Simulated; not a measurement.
## CoO: parallel and opposed starts

Aim: find out whether CoO carries moments, and which collinear order costs least.

Main program and level: unnamed code; PBEsol with U = 3.5 eV on Co d; plane-wave spin-polarised DFT, collinear, default PAW files, self-consistent single point.

### 1. The structure

It takes space group I4/mmm (No. 139, tetragonal). The conventional cell has a = 3.016 Å, b = 3.016 Å, c = 4.214 Å, α = 90.00°, β = 90.00°, γ = 90.00°. Co has 6 O at 2.11 to 2.13 Å nearest. Nearest to O lie 6 Co at 2.11 to 2.13 Å. Farther neighbours and most contacts between anions are not listed.

### 2. Start 1: ferro +

The density is converged from the given moments; the state reached depends on that start.

All moments start parallel, the simplest order.

input.yaml

```yaml
crystal:
  lattice:
    - [-1.508, 1.508, 2.1072475377]
    - [1.508, -1.508, 2.1072475377]
    - [1.508, 1.508, -2.1072475377]
  atoms:
    - { symbol: Co, position: [0.0, 0.0, 0.0], spin: 3.0 }
    - { symbol: O, position: [0.5, 0.5, 0.0] }
magnetization:
  spin_polarized: true
kpoints:
  mp_grid: { grid: [14, 14, 14] }
hamiltonian:
  xc: pbesol
  hubbard:
    sites: [{ species: Co, l: d, u_eff: 3.5 }]
    projectors: ortho-atomic
scf:
  occupations: { method: fermi_dirac, width: 0.02 }
checkpoint:
  write: ground.run
  compress: false
  write_wavefunctions: false
  write_every: 100000
```

On the command line:

```sh
dft run input.yaml --threads 4 --pin off --max-ram 8192MiB --backend cpu --events-out ev --progress --plain --runs-dir out
```

Numbers of over 12 decimals in the logs are rounded to 6 here.

The log of the run:

```text
Engine: dft, aarch64-unknown-linux-gnu
Pseudopotentials: kind: paw
Pseudopotential: Co, paw, valence charge 17, recommended cutoff 420 eV (normal), Co.paw
Pseudopotential: O, paw, valence charge 6, recommended cutoff 420 eV (normal), O.paw
Functional definition: PBEsol
  exchange = pbesol_x
  correlation = pbesol_c
Crystal: 2 atoms, lattice volume = 19.168 Å³
Basis set: ecut = 420 eV, 339 PW (Γ)
Bands: 17, of which v1, the nominal top of the filled ones, is band 12 counted from 1 (11 counted from 0)
Symmetry: 16 space group operations
Space group: I4/mmm (ITA 139), of the structure as read, at distance tolerance 2.7e-5 Å
Magnetic group: BNS 139.531 (UNI 1191), of the structure as read, at distance tolerance 2.7e-5 Å
k-points: 244 of 2744
Non-local potential: Co, projectors of the file, l = 0: 3, l = 1: 2, l = 2: 3, l = 3: 1
Non-local potential: O, projectors of the file, l = 0: 2, l = 1: 2, l = 2: 1
PAW form: soft (Blöchl's): semilocal exchange-correlation on the pseudo side does not see the compensation charge
PAW frozen core: Co, regenerated for the run's functional, and the local potential with it (the file was generated under x = pbe(κ = 0.804, μ = 0.219515), c = pbe(β = 0.066725))
PAW frozen core: O, regenerated for the run's functional, and the local potential with it (the file was generated under x = pbe(κ = 0.804, μ = 0.219515), c = pbe(β = 0.066725))
PAW one-centre angular grid: Co, 590 points (default); XC on 64 Gauss nodes
PAW one-centre angular grid: O, 110 points (default); XC on 64 Gauss nodes
Initial density: superposition of atomic densities (chi_scale 0.1, normalization cell, long waves kept (reshape's long-wave potential 0.00 eV rms))
Starting moments: Σ|m| = 3 μB on 1 of 2 sites
Initial wavefunctions: pseudopotential atomic-orbital guess
Functional: x = pbesol(κ = 0.804, μ = 0.123457), c = pbesol(β = 0.046)
SCF iter   1: F=—  HF=-5651.919921 eV  |F-HF|=—  |Δ(HF+E_count)|=         —  Δρ=3.43e-1 (↑1.02e-1 ↓3.43e-1)  dr2=2.73e1  dr2_m=3.59e0  M=1.615 μB ∫|m|=1.615 μB  β_m=0.30  ethr=3.10e-3  ⟨swp⟩=5.0  Hψ=36838  notcnv=0
preconditioner: auto → none  [metal: Δε(μ)=0.000 eV  Ē_g=14.633 eV  σ=0.020 eV  W_gap=0.00  n_scr=8 (ndim 8)  ℏωp=32.8 eV  f_vac=0.000  D(μ)=4.59/eV (n_scr^D=88)  sad-step TF]
SCF iter   2: F=—  HF=-5650.192256 eV  |F-HF|=—  |Δ(HF+E_count)|=    1.73e0  Δρ=1.08e-1 (↑5.68e-2 ↓1.08e-1)  dr2=1.34e0  dr2_m=5.99e-1  M=3.000 μB ∫|m|=3.001 μB  β_m=1.00  ethr=3.10e-3  ⟨swp⟩=3.0  Hψ=22250  notcnv=0  defer=346
SCF iter   3: F=—  HF=-5650.086127 eV  |F-HF|=—  |Δ(HF+E_count)|=   1.06e-1  Δρ=3.56e-2 (↑3.56e-2 ↓3.34e-2)  dr2=3.15e-1  dr2_m=6.91e-3  M=3.000 μB ∫|m|=3.008 μB  β_m=1.00  ethr=3.10e-3  ⟨swp⟩=2.5  Hψ=17829  notcnv=0  defer=275
SCF iter   4: F=—  HF=-5650.327024 eV  |F-HF|=—  |Δ(HF+E_count)|=   2.41e-1  Δρ=1.71e-2 (↑8.60e-3 ↓1.71e-2)  dr2=3.55e-2  dr2_m=9.15e-3  M=2.986 μB ∫|m|=2.995 μB  β_m=0.30  ethr=1.37e-3  ⟨swp⟩=2.2  Hψ=16816  notcnv=0  defer=277
Mixer restart at iter 4: flushing history
spin-set hold released at iteration 4 (site moments contracting): the magnetisation degrees of freedom join the quasi-Newton model from the next iteration; the mixer history was flushed
SCF iter   5: F=—  HF=-5650.475067 eV  |F-HF|=—  |Δ(HF+E_count)|=   1.48e-1  Δρ=2.80e-2 (↑8.20e-3 ↓2.80e-2)  dr2=5.70e-2  dr2_m=2.95e-2  M=3.000 μB ∫|m|=3.013 μB  β_m=0.65  ethr=1.55e-4  ⟨swp⟩=2.9  Hψ=16570  notcnv=0  defer=303
SCF iter   6: F=—  HF=-5650.707731 eV  |F-HF|=—  |Δ(HF+E_count)|=   2.33e-1  Δρ=1.93e-2 (↑5.36e-3 ↓1.93e-2)  dr2=2.52e-2  dr2_m=1.57e-2  M=2.995 μB ∫|m|=3.008 μB  β_m=0.82  ethr=1.55e-4  ⟨swp⟩=2.7  Hψ=16840  notcnv=0  defer=306
SCF iter   7: F=—  HF=-5650.846495 eV  |F-HF|=—  |Δ(HF+E_count)|=   1.39e-1  Δρ=3.08e-2 (↑1.68e-2 ↓3.08e-2)  dr2=3.09e-1  dr2_m=9.68e-3  M=3.000 μB ∫|m|=3.020 μB  β_m=0.61  ethr=1.09e-4  ⟨swp⟩=3.0  Hψ=21230  notcnv=0  defer=307  recentre
SCF iter   8: F=—  HF=-5650.781371 eV  |F-HF|=—  |Δ(HF+E_count)|=   6.51e-2  Δρ=3.39e-3 (↑8.72e-4 ↓3.39e-3)  dr2=1.32e-3  dr2_m=7.44e-4  M=3.000 μB ∫|m|=3.015 μB  β_m=0.80  ethr=1.09e-4  ⟨swp⟩=3.0  Hψ=20019  notcnv=0  defer=308
SCF iter   9: F=—  HF=-5650.781431 eV  |F-HF|=—  |Δ(HF+E_count)|=   5.95e-5  Δρ=4.29e-4 (↑3.67e-4 ↓4.29e-4)  dr2=3.38e-5  dr2_m=9.30e-6  M=3.000 μB ∫|m|=3.015 μB  β_m=0.79  ethr=5.76e-6  ⟨swp⟩=1.8  Hψ=11877  notcnv=0  defer=308
[...]
SCF 1 converged in 13 iterations: F = -5650.781426 eV  dr2 = 2.15e-9
  greatest PAW one-centre occupation: 1.004 electrons in one spin orbital (limit 2), on the Co atom at site 0 (counted from 0), in its partial waves of l = 1
Symmetry: 4 space group operations
k-points: 744 of 2744
Initial density: read from a saved state, or passed on in memory by an earlier SCF of this step, an earlier step, the calling program or the single point that the run made first
Starting moments: Σ|m| = 3 μB on 1 of 2 sites; this step starts from the density that it was given
[...]
preconditioner: auto → none  [insulator: Δε(μ)=1.009 eV  Ē_g=14.746 eV  σ=0.020 eV  W_gap=1.00  n_scr=8 (ndim 8)  ℏωp=32.8 eV  f_vac=0.000  D(μ)=0.00/eV (n_scr^D=0)  ε∞_Penn≈6.0]
[...]
SCF 2 converged in 6 iterations: F = -5651.358644 eV  dr2 = 1.79e-9
[...]
preconditioner: auto → none  [insulator: Δε(μ)=1.097 eV  Ē_g=14.764 eV  σ=0.020 eV  W_gap=1.00  n_scr=8 (ndim 8)  ℏωp=32.8 eV  f_vac=0.000  D(μ)=0.00/eV (n_scr^D=0)  ε∞_Penn≈6.0]
SCF iter   2: F=-5651.358644 eV  HF=-5651.358644 eV  |F-HF|=2.62e-10  |Δ(HF+E_count)|=   1.05e-9  Δρ=3.14e-6 (↑2.77e-6 ↓3.14e-6)  dr2=6.98e-10  dr2_m=1.23e-9  M=3.000 μB ∫|m|=3.007 μB  ethr=7.66e-12  ⟨swp⟩=4.0  Hψ=75570  notcnv=0
SCF 3 converged in 2 iterations: F = -5651.358644 eV  dr2 = 6.98e-10
Initial wavefunctions: those read from a saved state, or passed on in memory by an earlier step or the calling program
iter 1 solved again at ethr=3.03e-12 eV; its pass at ethr=4.35e-6 eV (dr2=6.98e-10 eV) is discarded
SCF iter   1: F=—  HF=-5651.358644 eV  |F-HF|=—  |Δ(HF+E_count)|=         —  Δρ=3.13e-6 (↑2.77e-6 ↓3.13e-6)  dr2=6.97e-10  dr2_m=1.23e-9  M=3.000 μB ∫|m|=3.007 μB  ethr=3.03e-12  ⟨swp⟩=1.0  Hψ=152434  notcnv=0
SCF iter   2: F=—  HF=-5651.358643 eV  |F-HF|=—  |Δ(HF+E_count)|=   6.25e-7  Δρ=3.42e-5 (↑7.63e-6 ↓3.42e-5)  dr2=7.04e-8  dr2_m=5.36e-8  M=3.000 μB ∫|m|=3.007 μB  ethr=4.35e-10  ⟨swp⟩=2.0  Hψ=114527  notcnv=0
SCF iter   3: F=-5651.358644 eV  HF=-5651.358644 eV  |F-HF|=5.25e-9  |Δ(HF+E_count)|=   6.29e-7  Δρ=4.25e-6 (↑2.39e-6 ↓4.25e-6)  dr2=5.95e-9  dr2_m=2.33e-10  M=3.000 μB ∫|m|=3.007 μB  ethr=4.35e-10  ⟨swp⟩=1.0  Hψ=56544  notcnv=0
an SCF along what the orbitals of the run's state read of its open shells (or to have them read: on a GPU, or by another smearing), with 12 of the crystal's symmetry operations given up (744 k-points in place of 244), reached no lower state that the run goes on to. This is no proof of a minimum
Symmetry: 2 space group operations
k-points: 1376 of 2744
iter 1 solved again at ethr=3.03e-12 eV; its pass at ethr=4.35e-6 eV (dr2=6.98e-10 eV) is discarded
SCF iter   1: F=—  HF=-5651.358644 eV  |F-HF|=—  |Δ(HF+E_count)|=         —  Δρ=3.13e-6 (↑2.77e-6 ↓3.13e-6)  dr2=6.98e-10  dr2_m=1.23e-9  M=3.000 μB ∫|m|=3.007 μB  ethr=3.03e-12  ⟨swp⟩=1.0  Hψ=282032  notcnv=0
SCF iter   2: F=—  HF=-5651.358643 eV  |F-HF|=—  |Δ(HF+E_count)|=   9.90e-7  Δρ=6.28e-5 (↑4.20e-5 ↓6.28e-5)  dr2=8.10e-7  dr2_m=9.14e-8  M=3.000 μB ∫|m|=3.007 μB  ethr=4.35e-6  ⟨swp⟩=1.0  Hψ=205614  notcnv=0
SCF iter   3: F=—  HF=-5651.358644 eV  |F-HF|=—  |Δ(HF+E_count)|=   9.93e-7  Δρ=1.41e-5 (↑1.11e-5 ↓1.41e-5)  dr2=7.34e-8  dr2_m=1.45e-9  M=3.000 μB ∫|m|=3.007 μB  ethr=4.35e-10  ⟨swp⟩=1.6  Hψ=117617  notcnv=0
SCF iter   4: F=-5651.358644 eV  HF=-5651.358644 eV  |F-HF|=5.09e-10  |Δ(HF+E_count)|=  5.33e-10  Δρ=1.58e-6 (↑1.13e-6 ↓1.58e-6)  dr2=6.75e-10  dr2_m=4.00e-11  M=3.000 μB ∫|m|=3.007 μB  ethr=4.08e-10  ⟨swp⟩=1.0  Hψ=104577  notcnv=0
an SCF along what the orbitals of the run's state read of its open shells (or to have them read: on a GPU, or by another smearing), with 14 of the crystal's symmetry operations given up (1376 k-points in place of 244), reached no lower state that the run goes on to. This is no proof of a minimum
SCF converged after 2 iterations
Stability not told: the lowest value that the SCF's own minimisation read on its close, 5.2e-2 (residual 1.1e-3), is positive but too near zero to vouch for directions that it does not look along: no lower mode is shown, and none is ruled out
Magnetization: 3.0000 μB (13.0000 up, 10.0000 down)
Absolute magnetization: 3.0054 μB (∫|ρ↑−ρ↓|, with the PAW one-centre terms)
Spin contamination: 0.0035 ħ² per cell (⟨S²⟩ above its minimum at these occupations)
Per-site moments (μB) at R_I (Å): [(2.585425, 0.869240), (0.237336, 0.869240)]
Free energy (F): -5651.358644 eV
Harris-Foulkes:  -5651.358644 eV  (|F-HF|=2.62e-10)
Internal energy: -5651.358644 eV  (E = F + TS)
E sigma→0 (E₀):  -5651.358644 eV
Fermi energy:    14.124293 eV
--- Per-component energies (eV) ---
  E_band       = -315.844406
  E_kinetic    = 616.768124
  E_local      = -3418.441403  (includes V_loc(G=0)·N_el)
  E_nonlocal   = 516.381023
  E_hartree    = 1399.971367
  E_xc         = -226.391062
  E_vxc        = -292.432339  (∫ρ·V_xc dr)
  E_hubbard    = 0.594710  (on-site DFT+U / exact-exchange correction)
  E_vhub       = -11.607772  (the Hubbard potential's part of the band-sum identity)
  E_paw        = -1638.476153  (= ΣΔE_a)
  E_vpaw       = -526.456883  (= ΣTr[D̂ρ^β])
  E_aug_tail   = 0.002470  (compensation charges beyond the density's cutoff)
  E_ewald      = -2901.991429
  E_core_change = 0.223707  (= ΣΔE_core)
  E_smearing   = -0.000000  (= −TS)
  E_closure    = -0.000000  (closes the sum)
  Σ components = -5651.358644   (vs F -5651.358644, Δ=0.00e0)
--- Band table (eV; the first three rows and the last of 1488) ---
  k-point 0 ↑: bands = [... 8 lower, 9.2392, 9.2697, 11.0077, 11.0659, 11.0927, 14.8280, 30.3460, 31.5132, ... 1 higher]
  k-point 1 ↑: bands = [... 8 lower, 9.1868, 9.2151, 11.0438, 11.1091, 11.1436, 15.3748, 29.2196, 31.0626, ... 1 higher]
  k-point 2 ↑: bands = [... 8 lower, 9.0678, 9.1060, 11.0971, 11.1518, 11.2658, 16.6435, 27.9348, 30.0033, ... 1 higher]
  k-point 743 ↓: bands = [... 8 lower, 10.2951, 12.0974, 15.3721, 15.6724, 16.0046, 20.5413, 24.3500, 26.0604, ... 1 higher]
Occupation matrices written to <dir>
```

The job ended after 1.8 min (4 threads of Arm Neoverse V1, shared host; peak memory 2.7 GiB).

Reading the cycles: dr2 is the Hartree energy of the density residual (eV), the measure of convergence; HF is the Harris–Foulkes estimate of the energy, which meets the free energy F at convergence.

Site moment by atom:

```csv
atom,site moment (μB)
Co1,2.59
O2,0.24
```

The run ends ferromagnetic, with moments up to 2.59 μB.

### 3. Order 2, typed as antiferro q=(1/2,1/2,1/2) +−

Wavevectors q are in fractions of the reciprocal vectors of the first cell as typed.

Opposed moments come next; the k mesh has the same density, so that energies compare.

To compare like with like, the orbital state of the lowest run so far is carried over.

The cell is doubled to 4 atoms to hold this order.

input.yaml

```yaml
crystal:
  lattice:
    - [-3.016, 3.016, 4.2144950754]
    - [0.0, 0.0, 4.2144950754]
    - [0.0, 3.016, 0.0]
  atoms:
    - { symbol: Co, position: [0.0, 0.0, 0.0], spin: 3.0 }
    - { symbol: Co, position: [0.5, 0.0, 0.0], spin: -3.0 }
    - { symbol: O, position: [0.0, 0.5, 0.0] }
    - { symbol: O, position: [0.5, 0.5, 0.0] }
magnetization:
  spin_polarized: true
kpoints:
  mp_grid: { grid: [7, 14, 14] }
hamiltonian:
  xc: pbesol
  hubbard:
    occupation_matrices:
      a0_more:
        matrix:
          - [0.9965, 0.0, 0.0, 0.0, 0.0]
          - [0.0, 0.998, 0.0, 0.0, 0.0]
          - [0.0, 0.0, 0.998, 0.0, 0.0001]
          - [0.0, 0.0, 0.0, 0.998, 0.0]
          - [0.0, 0.0, 0.0001, 0.0, 0.9968]
      a0_less:
        matrix:
          - [0.1794, -0.0871, 0.0, -0.1305, 0.0]
          - [-0.0871, 0.3364, 0.0, 0.4159, 0.0]
          - [0.0, 0.0, 0.9562, 0.0, -0.1578]
          - [-0.1305, 0.4159, 0.0, 0.6784, 0.0]
          - [0.0, 0.0, -0.1578, 0.0, 0.1734]
    sites:
      - { site: 0, l: d, u_eff: 3.5, starting_ns: [{ spin: up, occupation_matrix: a0_more }, { spin: down, occupation_matrix: a0_less }] }
      - { site: 1, l: d, u_eff: 3.5, starting_ns: [{ spin: up, occupation_matrix: a0_less }, { spin: down, occupation_matrix: a0_more }] }
    projectors: ortho-atomic
scf:
  occupations: { method: fermi_dirac, width: 0.02 }
  lower_state_search: "off"
checkpoint:
  write: ground.run
  compress: false
  write_wavefunctions: false
  write_every: 100000
```

The log of the run:

```text
Warning: crystal.symmetry: narrowed to the stabiliser of the occupation matrices — unitary ops 16 → 4, anti-unitary 16 → 4; lowered by the specified shells (site 0, l: d), (site 1, l: d); largest admitted image defect 8.9e-16, smallest excluded 6.2e-1 — at a splitting's scale: the group the occupation matrices' own texture admits
[...]
Crystal: 4 atoms, lattice volume = 38.336 Å³
Basis set: ecut = 420 eV, 727 PW (Γ)
Bands: 32, of which v1, the nominal top of the filled ones, is band 23 counted from 1 (22 counted from 0)
Symmetry: 4 space group operations
k-points: 400 of 1372
[...]
Starting moments: Σ|m| = 6 μB on 2 of 4 sites
[...]
the translation (0.5, 0, 0) carries every atom to within crystal.symmetry.tolerance of an atom of its element with the starting moment reversed, but both spin channels are solved: the dense FFT box has an odd point count along it
SCF iter   1: F=—  HF=-11304.533300 eV  |F-HF|=—  |Δ(HF+E_count)|=         —  Δρ=1.72e-1 (↑1.72e-1 ↓1.72e-1)  dr2=2.70e1  dr2_m=2.37e0  M=-0.000 μB ∫|m|=4.090 μB  β_m=0.30  ethr=3.10e-3  ⟨swp⟩=5.0  Hψ=93894  notcnv=0
[...]
spin=Collinear: Kerker preconditioning applied to the charge; magnetization (m = ρ↑ − ρ↓) channel mixes plain (no charge-response kernel on spin).
SCF iter   2: F=—  HF=-11302.049837 eV  |F-HF|=—  |Δ(HF+E_count)|=    2.48e0  Δρ=6.65e-2 (↑6.65e-2 ↓6.65e-2)  dr2=8.97e-1  dr2_m=8.05e-1  M=0.000 μB ∫|m|=5.654 μB  β_m=1.00  ethr=3.10e-3  ⟨swp⟩=3.0  Hψ=60149  notcnv=0  defer=2018
[...]
SCF iter  17: F=-11302.676764 eV  HF=-11302.676764 eV  |F-HF|=6.15e-9  |Δ(HF+E_count)|=   7.82e-9  Δρ=6.92e-6 (↑6.92e-6 ↓5.94e-6)  dr2=2.24e-8  dr2_m=5.07e-9  M=0.000 μB ∫|m|=5.698 μB  ethr=1.09e-10  ⟨swp⟩=3.0  Hψ=65448  notcnv=0
SCF 1 converged in 17 iterations: F = -11302.676764 eV  dr2 = 2.24e-8
[...]
SCF converged after 17 iterations
Magnetization: 0.0000 μB (23.0000 up, 23.0000 down)
Absolute magnetization: 5.6993 μB (∫|ρ↑−ρ↓|, with the PAW one-centre terms)
[...]
Per-site moments (μB) at R_I (Å): [(2.576524, 0.869240), (-2.576528, 0.869240), (-0.077588, 0.869240), (0.077592, 0.869240)]
Free energy (F): -11302.676764 eV
[...]
Internal energy: -11302.676764 eV  (E = F + TS)
E sigma→0 (E₀):  -11302.676764 eV
Fermi energy:    14.362220 eV
[...]
--- Specified on-site occupations, and those of the state reported ---
  electrons in the specified blocks: 14.6222 specified, 14.6152 found
  site 0 (l=d) ↓: largest change of an orbital's occupation 0.0072; electrons 2.3238 specified, 2.3239 found; spectral distance 0.0090
  site 1 (l=d) ↑: largest change of an orbital's occupation 0.0072; electrons 2.3238 specified, 2.3239 found; spectral distance 0.0090
[...]
Occupation matrices written to <dir>
```

Wall time 25 s (4 threads); peak memory 1 GiB; 97 s of CPU time.

Site moment by atom:

```csv
atom,site moment (μB)
Co1,2.58
Co2,-2.58
O3,-0.08
O4,0.08
```

The run ends antiferromagnetic, with moments up to 2.58 μB, 10.1 meV an atom above the first run in free energy.

### 4. Start 3: antiferro q=(0,0,1/2) +−

A self-consistent run from these starting moments shows which magnetic state they lead to.

The shells start from the occupation matrices of the lowest run so far, in the hope that the orders share one orbital state.

This order needs a doubled cell of 4 atoms.

This run holds the same structure in another cell (a 5.996 → 2.998 Å, b 4.214 → 2.998 Å, c 3.016 → 5.996 Å, α 90.0 → 119.6°, β 59.8 → 119.6°, γ 45.3 → 90.7°).

Changes to input.yaml since step 3:

```diff
@@ -2,10 +2,10 @@
   lattice:
-    - [-3.016, 3.016, 4.2144950754]
-    - [0.0, 0.0, 4.2144950754]
-    - [0.0, 3.016, 0.0]
+    - [-1.508, 1.508, 2.1072475377]
+    - [1.508, -1.508, 2.1072475377]
+    - [3.016, 3.016, -4.2144950754]
   atoms:
     - { symbol: Co, position: [0.0, 0.0, 0.0], spin: 3.0 }
-    - { symbol: Co, position: [0.5, 0.0, 0.0], spin: -3.0 }
-    - { symbol: O, position: [0.0, 0.5, 0.0] }
+    - { symbol: Co, position: [0.0, 0.0, 0.5], spin: -3.0 }
     - { symbol: O, position: [0.5, 0.5, 0.0] }
+    - { symbol: O, position: [0.5, 0.5, 0.5] }
 magnetization:
@@ -13,3 +13,3 @@
 kpoints:
-  mp_grid: { grid: [7, 14, 14] }
+  mp_grid: { grid: [14, 14, 7] }
 hamiltonian:
```

The log of the run:

```text
[...]
Crystal: 4 atoms, lattice volume = 38.336 Å³
Basis set: ecut = 420 eV, 723 PW (Γ)
Bands: 32, of which v1, the nominal top of the filled ones, is band 23 counted from 1 (22 counted from 0)
Symmetry: 2 space group operations
k-points: 688 of 1372
[...]
Starting moments: Σ|m| = 6 μB on 2 of 4 sites
[...]
Free energy (F): -11302.677996 eV
[...]
Internal energy: -11302.677996 eV  (E = F + TS)
E sigma→0 (E₀):  -11302.677996 eV
Fermi energy:    14.354360 eV
[...]
--- Specified on-site occupations, and those of the state reported ---
  electrons in the specified blocks: 14.6222 specified, 14.6152 found
[...]
Occupation matrices written to <dir>
[key lines of the parts left out:]
SCF converged after 17 iterations
Magnetization: 0.0000 μB (23.0000 up, 23.0000 down)
```

Wall time 43 s (4 threads); peak memory 1.5 GiB; 2.7 min of CPU time.

Site moment by atom:

```
atom  site moment (μB)
 Co1              2.58
 Co2             -2.58
  O3              0.08
  O4             -0.08
```

The run ends antiferromagnetic, with moments up to 2.58 μB, 9.82 meV an atom above the first run in free energy.

### 5. Run 4 (antiferro q=(0,1/2,0) +−)

The shells start from the occupation matrices of the lowest run so far, in the hope that the orders share one orbital state.

The cell is doubled to 4 atoms to hold this order.

This run holds the same structure in another cell (b 2.998 → 5.996 Å, c 5.996 → 2.998 Å).

Changes to input.yaml since step 4:

```diff
@@ -3,9 +3,9 @@
     - [-1.508, 1.508, 2.1072475377]
-    - [1.508, -1.508, 2.1072475377]
-    - [3.016, 3.016, -4.2144950754]
+    - [3.016, -3.016, 4.2144950754]
+    - [1.508, 1.508, -2.1072475377]
   atoms:
     - { symbol: Co, position: [0.0, 0.0, 0.0], spin: 3.0 }
-    - { symbol: Co, position: [0.0, 0.0, 0.5], spin: -3.0 }
-    - { symbol: O, position: [0.5, 0.5, 0.0] }
-    - { symbol: O, position: [0.5, 0.5, 0.5] }
+    - { symbol: Co, position: [0.0, 0.5, 0.0], spin: -3.0 }
+    - { symbol: O, position: [0.5, 0.25, 0.0] }
+    - { symbol: O, position: [0.5, 0.75, 0.0] }
 magnetization:
@@ -13,3 +13,3 @@
 kpoints:
-  mp_grid: { grid: [14, 14, 7] }
+  mp_grid: { grid: [14, 7, 14] }
 hamiltonian:
```

The log of the run:

```text
[...]
Crystal: 4 atoms, lattice volume = 38.336 Å³
Basis set: ecut = 420 eV, 711 PW (Γ)
Bands: 32, of which v1, the nominal top of the filled ones, is band 23 counted from 1 (22 counted from 0)
Symmetry: 4 space group operations
[...]
k-points: 372 of 1372
[...]
Starting moments: Σ|m| = 6 μB on 2 of 4 sites
[...]
Free energy (F): -11302.926908 eV
[...]
Internal energy: -11302.926908 eV  (E = F + TS)
E sigma→0 (E₀):  -11302.926908 eV
Fermi energy:    14.000119 eV
[...]
--- Specified on-site occupations, and those of the state reported ---
  electrons in the specified blocks: 14.6222 specified, 14.6961 found
[...]
Occupation matrices written to <dir>
[key lines of the parts left out:]
SCF converged after 13 iterations
Magnetization: 0.0000 μB (23.0000 up, 23.0000 down)
```

It took 16 s on 4 threads; peak memory 0.97 GiB; 64 s of CPU time.

The run ends antiferromagnetic, with moments up to 2.51 μB, 52.4 meV an atom below the first run in free energy.

[end of part 1 of 2]

[Logs and program files are shortened in this print: banners, set-up blocks, solver, clock and traceback lines can be left out without a mark of their own.]

[Logs are printed without paths, hosts, clocks, repeated set-up lines and the standing remarks that a program may print on its own settings, such as how far it seeks lower states.]

[Hosts, paths, dates, database ids (printed as entryN), source tags and the programs' standing remarks are cut or masked in the printed files.]

[Where a cell is said to come from a database of computed structures, the database is the Materials Project.]
